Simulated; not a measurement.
# V_B-H1 in BP (F-43m), charge −2

Wanted: the geometry of V_B-H1 at charge −2 in BP (F-43m), and the states that it brings. We take a cell of 64 host atoms with 1 B taken out and 1 H put in.

Program: an electronic-structure code. Level of theory: plane-wave PAW DFT, r2SCAN; relaxation and single points of a defect supercell at fixed charge in a uniform background. Results are calculated unless marked as measured.

**1. Set-up**

The cell holds 64 atoms: 31 B, 32 P and 1 H. Its edges and angles: a = 9.073 Å, b = 9.073 Å, c = 9.073 Å, α = 90.0°, β = 90.0°, γ = 90.0°. It derives from BP (space group F-43m). Nearest the centre at fractional (0.500, 0.500, 0.500): H64 at 0.53 Å, P8 at 1.96 Å, P46 at 1.96 Å, P31 at 1.96 Å, P53 at 1.96 Å, B57 at 3.21 Å, B58 at 3.21 Å, B59 at 3.21 Å. The cell carries charge −2.

As a file:

```xyz
64
Lattice="9.0728 0.0000 0.0000 0.0000 0.0000 -9.0728 0.0000 9.0728 0.0000" Properties=species:S:1:pos:R:3 pbc="T T T"
B     0.0000    0.0000    0.0000
B     0.0000    2.2682   -2.2682
B     2.2682    2.2682    0.0000
B     2.2682    0.0000   -2.2682
P     1.1341    3.4023   -1.1341
P     1.1341    1.1341   -3.4023
P     3.4023    1.1341   -1.1341
P     3.4023    3.4023   -3.4023
B     0.0000    4.5364    0.0000
B     0.0000    6.8046   -2.2682
B     2.2682    6.8046    0.0000
B     2.2682    4.5364   -2.2682
P     1.1341    7.9387   -1.1341
P     1.1341    5.6705   -3.4023
P     3.4023    5.6705   -1.1341
P     3.4023    7.9387   -3.4023
B     0.0000    0.0000   -4.5364
B     0.0000    2.2682   -6.8046
B     2.2682    2.2682   -4.5364
B     2.2682    0.0000   -6.8046
P     1.1341    3.4023   -5.6705
P     1.1341    1.1341   -7.9387
P     3.4023    1.1341   -5.6705
P     3.4023    3.4023   -7.9387
B     0.0000    4.5364   -4.5364
B     0.0000    6.8046   -6.8046
B     2.2682    6.8046   -4.5364
B     2.2682    4.5364   -6.8046
P     1.1341    7.9387   -5.6705
P     1.1341    5.6705   -7.9387
P     3.4023    5.6705   -5.6705
P     3.4023    7.9387   -7.9387
B     4.5364    0.0000    0.0000
B     4.5364    2.2682   -2.2682
B     6.8046    2.2682    0.0000
B     6.8046    0.0000   -2.2682
P     5.6705    3.4023   -1.1341
P     5.6705    1.1341   -3.4023
P     7.9387    1.1341   -1.1341
P     7.9387    3.4023   -3.4023
B     4.5364    4.5364    0.0000
B     4.5364    6.8046   -2.2682
B     6.8046    6.8046    0.0000
B     6.8046    4.5364   -2.2682
P     5.6705    7.9387   -1.1341
P     5.6705    5.6705   -3.4023
P     7.9387    5.6705   -1.1341
P     7.9387    7.9387   -3.4023
B     4.5364    0.0000   -4.5364
B     4.5364    2.2682   -6.8046
B     6.8046    2.2682   -4.5364
B     6.8046    0.0000   -6.8046
P     5.6705    3.4023   -5.6705
P     5.6705    1.1341   -7.9387
P     7.9387    1.1341   -5.6705
P     7.9387    3.4023   -7.9387
B     4.5364    6.8046   -6.8046
B     6.8046    6.8046   -4.5364
B     6.8046    4.5364   -6.8046
P     5.6705    7.9387   -5.6705
P     5.6705    5.6705   -7.9387
P     7.9387    5.6705   -5.6705
P     7.9387    7.9387   -7.9387
H     4.2309    4.2309   -4.2309
```

Known beforehand: the electronic dielectric constant, 9.30, and the static one, 9.45, computed on the host (DFPT, PBEsol, on the LDA cell), and a cell off the functional's own equilibrium shifts the ionic part.

The cell's shortest repeat is 9.1 Å.

**2. Geometry, r2SCAN**

Random displacements of about 0.05 Å break the site symmetry at the start, so that the relaxation can reach a distorted minimum if there is one. Forces are taken at the zone centre alone. The cell holds 2 electrons more than the neutral one, with a uniform background that keeps it neutral on the whole.

Contents of qm2.relax_smeared/input.yaml:

```yaml
crystal:
  lattice:
    - [4.53640391, 0.0, 0.0]
    - [0.0, 0.0, -4.53640391]
    - [0.0, 4.53640391, 0.0]
  atoms:
    - { symbol: B, position: [0.0, 0.0, 0.0] }
    - { symbol: B, position: [0.0, 0.5, 0.5] }
    - { symbol: B, position: [0.5, 0.0, 0.5] }
    - { symbol: B, position: [0.5, 0.5, 0.0] }
    - { symbol: P, position: [0.25, 0.25, 0.75] }
    - { symbol: P, position: [0.25, 0.75, 0.25] }
    - { symbol: P, position: [0.75, 0.25, 0.25] }
    - { symbol: P, position: [0.75, 0.75, 0.75] }
  supercell: [2, 2, 2]
  defects:
    - { vacancy: 56 }
    - { interstitial: { symbol: H, position: [0.466325, 0.466325, 0.466325] } }
total_charge: -2
basis:
  ecutwfc: 500
  xc_grid: 2
hamiltonian:
  xc: r2scan
kpoints:
  mp_grid: { grid: [1, 1, 1] }
scf:
  occupations: { method: fermi_dirac, width: 0.01 }
  max_iter: 80
output:
  forces: true
  charged_corrections:
    epsilon: 9.3
    static_epsilon: 9.45
    defect_position: [0.5, 0.5, 0.5]
relax:
  f_tol: 0.01
  max_steps: 80
  random_displacement: { amplitude: 0.05, seed: 3307 }
checkpoint:
  write: "../qm2.relax_smeared.run"
  compress: false
  write_wavefunctions: true
  write_every: 100000
```

Started as:

```console
> dft run input.yaml --threads 4 --pin off --max-ram 7536MiB --backend cpu --events-out ev --progress --plain --runs-dir out
```

Numbers of over 12 decimals in the logs are rounded to 6 here.

The program printed:

```text
[... repeated set-up lines and file paths are left out, and long positions are rounded to six places ...]
Engine: dft, aarch64-unknown-linux-gnu
Pseudopotentials: kind: paw
Pseudopotential: B, paw, valence charge 3, recommended cutoff 500 eV (meta_gga), B.paw
Pseudopotential: P, paw, valence charge 5, recommended cutoff 500 eV (meta_gga), P.paw
Pseudopotential: H, paw, valence charge 1, recommended cutoff 500 eV (meta_gga), H.paw
Functional definition: r2SCAN
  parameter k0 = 0.174
  parameter k1 = 0.065
  parameter a1 = 4.9479
  exchange = r2scan_x(k0 = k0, k1 = k1, a1 = a1)
  correlation = r2scan_c
Crystal: 64 atoms, lattice volume = 746.836 Å³
Basis set: ecut = 500 eV, 18949 PW (Γ), exchange–correlation on 144×144×144 points (8 copies of the dense FFT grid, shifted against one another)
Bands: 192, of which v1, the nominal top of the filled ones, is band 128 counted from 1 (127 counted from 0)
Symmetry: 1 space group operations
k-points: 1
Non-local potential: B, projectors of the file, l = 0: 2, l = 1: 2, l = 2: 1
Non-local potential: P, projectors of the file, l = 0: 2, l = 1: 2, l = 2: 2
Non-local potential: H, projectors of the file, l = 0: 2, l = 1: 1
PAW form: soft (Blöchl's): semilocal exchange-correlation on the pseudo side does not see the compensation charge
PAW frozen core: B, regenerated for the run's functional (the file was generated under x = pbe(κ = 0.804, μ = 0.219515), c = pbe(β = 0.066725))
PAW frozen core: P, regenerated for the run's functional (the file was generated under x = pbe(κ = 0.804, μ = 0.219515), c = pbe(β = 0.066725))
PAW one-centre angular grid: B, 302 points (default); XC on 160 Gauss nodes
PAW one-centre angular grid: P, 302 points (default); XC on 160 Gauss nodes
PAW one-centre angular grid: H, 302 points (default); XC on 160 Gauss nodes
Initial density: superposition of atomic densities (neutral atoms scaled as one to the charged cell's electrons: chi_scale 0, normalization atom), corrected by the library's trained network
Initial wavefunctions: pseudopotential atomic-orbital guess
Functional: x = r2scan, c = r2scan; τ floored in thin density (d = 2e-4 eV/Å³)
SCF iter   1: F=—  HF=-29159.920699 eV  |F-HF|=—  |Δ(HF+E_count)|=         —  Δρ=7.81e-3  dr2=1.03e0  dr2_τ=4.51e0  ethr=1.77e-3  ⟨swp⟩=8.0  Hψ=955  notcnv=0  defer=27
preconditioner: auto → Resta (q_TF=auto, 2.282 Å⁻¹)  ε∞=4.7  [insulator: Δε(μ)=0.625 eV  Ē_g=11.373 eV  σ=0.010 eV  W_gap=1.00  n_scr=146 (ndim 8)  ℏωp=21.7 eV  f_vac=0.000  D(μ)=0.00/eV (n_scr^D=0)  ε∞_Penn≈4.7]
SCF iter   2: F=—  HF=-29161.034444 eV  |F-HF|=—  |Δ(HF+E_count)|=    1.11e0  Δρ=4.86e-3  dr2=1.89e-1  dr2_τ=2.33e-3  ethr=4.02e-4  ⟨swp⟩=3.0  Hψ=320  notcnv=0  defer=58
SCF iter   3: F=—  HF=-29161.017325 eV  |F-HF|=—  |Δ(HF+E_count)|=   1.71e-2  Δρ=1.16e-3  dr2=7.65e-3  dr2_τ=5.63e-4  ethr=7.37e-5  ⟨swp⟩=3.0  Hψ=249  notcnv=0  defer=58
SCF iter   4: F=—  HF=-29161.018279 eV  |F-HF|=—  |Δ(HF+E_count)|=   9.54e-4  Δρ=2.36e-4  dr2=4.25e-4  dr2_τ=4.18e-5  ethr=2.99e-6  ⟨swp⟩=2.0  Hψ=212  notcnv=0  defer=58
SCF iter   5: F=—  HF=-29161.019025 eV  |F-HF|=—  |Δ(HF+E_count)|=   7.46e-4  Δρ=6.44e-5  dr2=3.31e-5  dr2_τ=1.67e-6  ethr=1.66e-7  ⟨swp⟩=2.0  Hψ=308  notcnv=0  defer=58
SCF iter   6: F=-29161.019039 eV  HF=-29161.019039 eV  |F-HF|=1.63e-7  |Δ(HF+E_count)|=   1.35e-5  Δρ=1.27e-5  dr2=1.21e-6  dr2_τ=7.79e-8  ethr=9.77e-10  ⟨swp⟩=4.0  Hψ=710  notcnv=0
SCF 1 converged in 6 iterations: F = -29161.019039 eV  dr2 = 1.21e-6
  greatest PAW one-centre occupation: 0.783 electrons in one spin orbital (limit 2), on the P atom at site 52 (counted from 0), in its partial waves of l = 0
relax step   1: F+E_penalty+E_count = -29161.01903873 eV  Δ(F+E_penalty+E_count) = +0.000e0 eV  max|allowed force component| = 1.975e0 eV/Å  Δτ_max = 0.0000 Å  (6 SCF iters, dr2 threshold 2.50e-6 eV, accepted)
[... the SCF cycles and remarks between the steps are left out from here to the last step ...]
relax step   2: F+E_penalty+E_count = -29162.64725027 eV  Δ(F+E_penalty+E_count) = -1.628e0 eV  max|allowed force component| = 1.081e0 eV/Å  Δτ_max = 0.1705 Å  (5 SCF iters, dr2 threshold 1.00e-4 eV, accepted)
relax step   3: F+E_penalty+E_count = -29162.91080773 eV  Δ(F+E_penalty+E_count) = -2.636e-1 eV  max|allowed force component| = 1.065e0 eV/Å  Δτ_max = 0.2000 Å  (5 SCF iters, dr2 threshold 7.30e-5 eV, accepted)
relax step   4: F+E_penalty+E_count = -29163.08712329 eV  Δ(F+E_penalty+E_count) = -1.763e-1 eV  max|allowed force component| = 4.509e-2 eV/Å  Δτ_max = 0.1658 Å  (4 SCF iters, dr2 threshold 1.00e-4 eV, accepted)
relax step   5: F+E_penalty+E_count = -29163.08713095 eV  Δ(F+E_penalty+E_count) = -7.665e-6 eV  max|allowed force component| = 4.457e-2 eV/Å  Δτ_max = 0.0000 Å  (4 SCF iters, accepted)
relax step   6: F+E_penalty+E_count = -29163.08805975 eV  Δ(F+E_penalty+E_count) = -9.288e-4 eV  max|allowed force component| = 1.259e-2 eV/Å  Δτ_max = 0.0059 Å  (5 SCF iters, dr2 threshold 1.24e-7 eV, accepted)
SCF iter   1: F=—  HF=-29163.087525 eV  |F-HF|=—  |Δ(HF+E_count)|=         —  Δρ=9.24e-5  dr2=5.20e-5  dr2_τ=2.76e-5  ethr=2.40e-7  ⟨swp⟩=5.0  Hψ=452  notcnv=0  defer=58
SCF iter   2: F=—  HF=-29163.088129 eV  |F-HF|=—  |Δ(HF+E_count)|=   6.04e-4  Δρ=5.22e-5  dr2=1.30e-5  dr2_τ=2.16e-7  ethr=2.03e-8  ⟨swp⟩=2.0  Hψ=319  notcnv=0  defer=58
SCF iter   3: F=—  HF=-29163.088129 eV  |F-HF|=—  |Δ(HF+E_count)|=   9.63e-7  Δρ=8.22e-6  dr2=4.45e-7  dr2_τ=1.93e-8  ethr=5.10e-9  ⟨swp⟩=2.0  Hψ=240  notcnv=0  defer=58
SCF iter   4: F=-29163.088130 eV  HF=-29163.088130 eV  |F-HF|=7.34e-9  |Δ(HF+E_count)|=   1.14e-7  Δρ=1.72e-6  dr2=2.14e-8  dr2_τ=8.14e-10  ethr=3.91e-11  ⟨swp⟩=6.0  Hψ=599  notcnv=0
SCF 7 converged in 4 iterations: F = -29163.088130 eV  dr2 = 2.14e-8
relax step   7: F+E_penalty+E_count = -29163.08812962 eV  Δ(F+E_penalty+E_count) = -6.987e-5 eV  max|allowed force component| = 3.943e-3 eV/Å  Δτ_max = 0.0023 Å  (4 SCF iters, accepted)
NSCF: frozen V_eff on 1 k-points
the band table was solved once a step of the walk had ended and its energy, with any forces and stress, was formed, with the checks that follow a solve (1058 applications of the Hamiltonian). They found nothing against the state; [...]
iter 1 solved again at ethr=8.34e-12 eV; its pass at ethr=3.10e-3 eV (dr2=2.14e-8 eV) is discarded
SCF iter   1: F=—  HF=-29163.088130 eV  |F-HF|=—  |Δ(HF+E_count)|=         —  Δρ=1.72e-6  dr2=2.14e-8  dr2_τ=8.14e-10  ethr=8.34e-12  ⟨swp⟩=1.0  Hψ=534  notcnv=0
SCF iter   2: F=-29163.088130 eV  HF=-29163.088130 eV  |F-HF|=4.49e-9  |Δ(HF+E_count)|=   7.51e-9  Δρ=1.09e-6  dr2=7.54e-9  dr2_τ=1.32e-10  ethr=8.34e-12  ⟨swp⟩=4.0  Hψ=410  notcnv=0
SCF 8 converged in 2 iterations: F = -29163.088130 eV  dr2 = 7.54e-9
NSCF: frozen V_eff on 1 k-points
the band table was solved once a step of the walk had ended and its energy, with any forces and stress, was formed, with the checks that follow a solve (746 applications of the Hamiltonian). They found nothing against the state; [...]
SCF converged after 2 iterations
Free energy (F): -29163.088130 eV
Harris-Foulkes:  -29163.088130 eV  (|F-HF|=4.49e-9)
Internal energy: -29163.088130 eV  (E = F + TS)
E sigma→0 (E₀):  -29163.088130 eV
Fermi energy:    10.342012 eV
--- Per-component energies (eV) ---
  E_band       = 612.504646
  E_kinetic    = 3919.414702
  E_local      = -2221.963262  (includes V_loc(G=0)·N_el)
  E_nonlocal   = 1408.714258
  E_hartree    = 577.705005
  E_xc         = -2918.462255
  E_vxc        = -3467.699697  (∫ρ·V_xc dr)
  E_paw        = -20909.722473  (= ΣΔE_a)
  E_vpaw       = -339.695233  (= ΣTr[D̂ρ^β])
  E_aug_tail   = -0.000463  (compensation charges beyond the density's cutoff)
  E_vtau       = 158.324465  (kinetic-family band-sum trace: ∫τ·v_τ [+ j·A + Jᵃ·Aᵃ] dr)
  E_ewald      = -9015.294989
  E_core_change = -3.478653  (= ΣΔE_core)
  E_smearing   = -0.000000  (= −TS)
  E_closure    = -0.000000  (closes the sum)
  E_deformation_potential = -32.237729  (in the stress; not in F)
  Σ components = -29163.088130   (vs F -29163.088130, Δ=0.00e0)
--- Forces (eV/Å), atoms counted from 1 ---
  atom   1  B     -0.00026256    -0.00018825     0.00078407
  atom   2  B     -0.00086560    -0.00032558    -0.00156169
  [... 5 atoms left out ...]
  atom   8  P      0.00109115     0.00076429     0.00121164
  [... 3 atoms left out ...]
  atom  12  B     -0.00044500     0.00107115     0.00155279
  [... 6 atoms left out ...]
  atom  19  B     -0.00218092    -0.00062252     0.00002564
  [... 7 atoms left out ...]
  atom  27  B      0.00065033    -0.00074858     0.00006622
  [... 3 atoms left out ...]
  atom  31  P      0.00119545     0.00111622     0.00226788
  [... 10 atoms left out ...]
  atom  42  B     -0.00096241    -0.00248975    -0.00258628
  [... 1 atom left out ...]
  atom  44  B      0.00010624    -0.00022993    -0.00043107
  [... 1 atom left out ...]
  atom  46  P      0.00164497    -0.00118267     0.00038639
  [... 6 atoms left out ...]
  atom  53  P     -0.00042982     0.00105555    -0.00103933
  [... 10 atoms left out ...]
  atom  64  H      0.00129653     0.00143677    -0.00395247
  max |Σ_I F_I| component: 7.57e-4 eV/Å
--- Charged-cell corrections in eV (Makov–Payne, q = -2.000 e, ε = 9.450) ---
  F (periodic)     = -29163.088130  (uncorrected; the corrections below are reported, never added to it)
  E_corr1          = +0.953044  (monopole, q²α_M/2εL)
  F Makov-Payne    = -29162.135085  (F + E_corr1; no measured alignment; for a localised charge, not one spread in a band: unchecked)
  no potential alignment in this run, which stands beside a crystal: run the host's input off dft write-host-input, and read the two finished runs by dft place-levels (neither reads a slab, a wire or a sheet, whose cell leaves a vacuum)
--- Band table (eV) ---
  k-point 0: bands = ["-7.1755", "-5.7132", "-5.6842", "-5.6842", [... 184 left out ...] "16.0561", "16.2001", "16.2028", "16.2658"]
--- Relaxed structure (7 steps of the walk, 7 accepted, 0 SCFs on fresh bases) ---
  F+E_penalty+E_count = -29163.08812962 eV   max|allowed force component| = 3.943e-3 eV/Å
  atoms:
    - { symbol: B, position: [-0.000439, -0.000162, -0.000146] }
    - { symbol: B, position: [-0.000554, 0.250397, 0.250516] }
    [... 5 atoms left out ...]
    - { symbol: P, position: [0.367624, 0.367790, 0.367119] }
    [... 3 atoms left out ...]
    - { symbol: B, position: [0.248771, 0.249022, 0.500133] }
    [... 6 atoms left out ...]
    - { symbol: B, position: [0.248320, 0.500072, 0.248431] }
    [... 7 atoms left out ...]
    - { symbol: B, position: [0.248746, 0.502954, 0.751594] }
    [... 3 atoms left out ...]
    - { symbol: P, position: [0.370198, 0.628975, 0.628865] }
    [... 10 atoms left out ...]
    - { symbol: B, position: [0.502716, 0.248959, 0.751649] }
    [... 1 atom left out ...]
    - { symbol: B, position: [0.751221, 0.249129, 0.502784] }
    [... 1 atom left out ...]
    - { symbol: P, position: [0.628495, 0.370649, 0.628877] }
    [... 6 atoms left out ...]
    - { symbol: P, position: [0.627901, 0.628082, 0.371660] }
    [... 10 atoms left out ...]
    - { symbol: H, position: [0.458794, 0.458137, 0.452015] }
```

Run time: 41 s. Hardware: 4 threads of Arm Neoverse V2, shared host; peak memory 1.1 GiB.

Step by step:

```
step  energy less that of the first step (eV)  largest force component (eV/Å)
   1                                   0.0000                          1.9753
   2                                  -1.6282                          1.0807
   3                                  -1.8918                          1.0652
   4                                  -2.0681                          0.0451
   5                                  -2.0681                          0.0446
   6                                  -2.0690                          0.0126
   7                                  -2.0691                          0.0039
```

The atoms that moved most (Å, from the sites as typed, ahead of the random displacement, the mean shift of all atoms taken out):

```
atom      dx      dy      dz  length
 H64  -0.065  -0.128   0.074   0.162
  P8  -0.064  -0.070   0.065   0.115
 P31  -0.041   0.037  -0.037   0.066
 P46   0.035   0.037   0.039   0.064
 P53   0.029  -0.029  -0.029   0.050
 B42   0.028   0.016   0.009   0.033
 B27  -0.008   0.016  -0.027   0.033
 B28  -0.009   0.027  -0.015   0.032
```

The largest force component ends at 0.0039 eV/Å, within the tolerance of 0.01 eV/Å. The energy fell by 2.07 eV, counted from the randomly displaced start.

Neighbours of the ideal centre at the end:

```
atom  distance (Å)
 H64         0.688
 P53         2.013
 P46         2.026
 P31         2.031
  P8         2.082
 B58         3.218
 B59         3.219
 B57         3.219
 B51         3.220
 B50         3.220
 B44         3.221
 B12         3.222
 B42         3.225
 B27         3.226
 B28         3.227
 B34         3.228
```

Neighbours of the added atoms: H64: P8 1.40, P53 2.29, P46 2.36 Å.

[end of part 1 of 2]

[Logs are printed without paths, hosts, clocks, repeated set-up lines and the standing remarks that a program may print on its own settings, such as how far it seeks lower states.]

[Hosts, paths, dates, database ids (printed as entryN), source tags and the programs' standing remarks are cut or masked in the printed files.]

[A defect's name tells the site on which it was built; relaxed atoms can leave that site.]

[For some hosts the program warned that the k-mesh of the response run may be too coarse for force constants and the static dielectric constant; such warnings are not shown here.]
